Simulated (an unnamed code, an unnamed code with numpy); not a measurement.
# SnO2: Seebeck coefficient, 600 K against p-type doping, fitted and tested on a withheld row

System: SnO2, 1 Sn and 2 O in the cell, space group R-3m. Cell as run: a = 4.784, b = 4.784, c = 4.784 Å, angles 39.2, 39.2, 39.2°, 3 atoms. From the study “SnO2: band edges, effective masses and transport”.

Method: DFT PBEsol, scalar-relativistic, plane waves, PAW; PAW set soft_1 (unnamed code). Settings shared by all rows: cutoff 600 eV. Semilocal functionals usually give gaps that are too small, and light masses that are too light along with them. Spin–orbit coupling is left out, which can shift and split bands of the heavier elements.

Boltzmann transport in rigid bands with a constant relaxation time, without phonon drag. Mean of the diagonal.

Results; the value marked ? is withheld:

```csv
p-type doping (cm⁻³),"Seebeck coefficient, 600 K (μV/K)"
1.000e17,1099.4
1.000e18,901.0
3.000e18,806.3
1.000e19,?
3.000e19,607.9
1.000e20,504.0
3.000e20,409.1
1.000e21,304.6
```

**Question.** Fit the rows given and predict the Seebeck coefficient, 600 K at p-type doping = 1.000e19 cm⁻³.

**Law.** For a non-degenerate semiconductor the Seebeck coefficient moves by (k/e) ln 10 = 198 μV/K for each decade of carriers, a straight line in log10 n. Only rows with |S| over 200 μV/K (a picked bound, near the onset of degeneracy) and past any maximum of |S| are used. In symbols, S = c0 + c1 log10 n, with Seebeck coefficient, 600 K in μV/K.

**Fit.** Least squares on 7 rows: the means are 19.2044 for log10 n and 661.757 for the value; the sums about the means are Sxx = 12.39 and Sxy = -2461.06. So c1 = Sxy/Sxx = -198.632 and c0 = 661.757 − c1 × 19.2044 = 4476.37.

```csv
p-type doping (cm⁻³),log10 n,computed,fit,computed − fit
1.000e17,17,1099.4,1099.63,-0.23
1.000e18,18,901.0,900.99,0.01
3.000e18,18.477,806.3,806.25,0.05
3.000e19,19.477,607.9,607.61,0.29
1.000e20,20,504.0,503.73,0.27
3.000e20,20.477,409.1,408.98,0.12
1.000e21,21,304.6,305.10,-0.50
```

The slope is -199 μV/K a decade, 100 % of the non-degenerate 198.

**Prediction.** At p-type doping = 1.000e19 cm⁻³, log10 n = 19, so the law predicts 702.36 μV/K. The computed value is 702.6 μV/K, 0.24 above the prediction (under 0.1 % of it). The row lies between fitted rows, so this is an interpolation. The miss is about equal to the rms residual of the fit, 0.26.

Wall times in the study that this comes from, which may hold more runs than are used here (unnamed code, PBEsol, SnO2, 3 atoms, cutoff 600 eV), all on 8 threads of Arm Neoverse V2, shared host:

| run | k-mesh | dense mesh | runs | wall time |
| --- | --- | --- | --- | --- |
| SCF | 6×6×6 | – | 1 | 0.95 s |
| cell relaxation | 9×9×9 | – | 3 | 1.6 to 6.2 s each |
| SCF, dense-mesh levels and bands, from a saved state | 9×9×9 | 12×12×12 | 1 | 2 s |
| SCF and states at listed k-points, from a saved state | 9×9×9 | – | 3 | 0.93 to 1.6 s each |

Each time is that of one step. Some steps read the files of earlier runs, which need not all be listed here.

[Launcher and loader lines and one remark on files are left out of these logs.]

[Logs are printed without paths, hosts, clocks, repeated set-up lines and the standing remarks that a program may print on its own settings, such as how far it seeks lower states.]

[Hosts, paths, dates, database ids (printed as entryN), source tags and the programs' standing remarks are cut or masked in the printed files.]
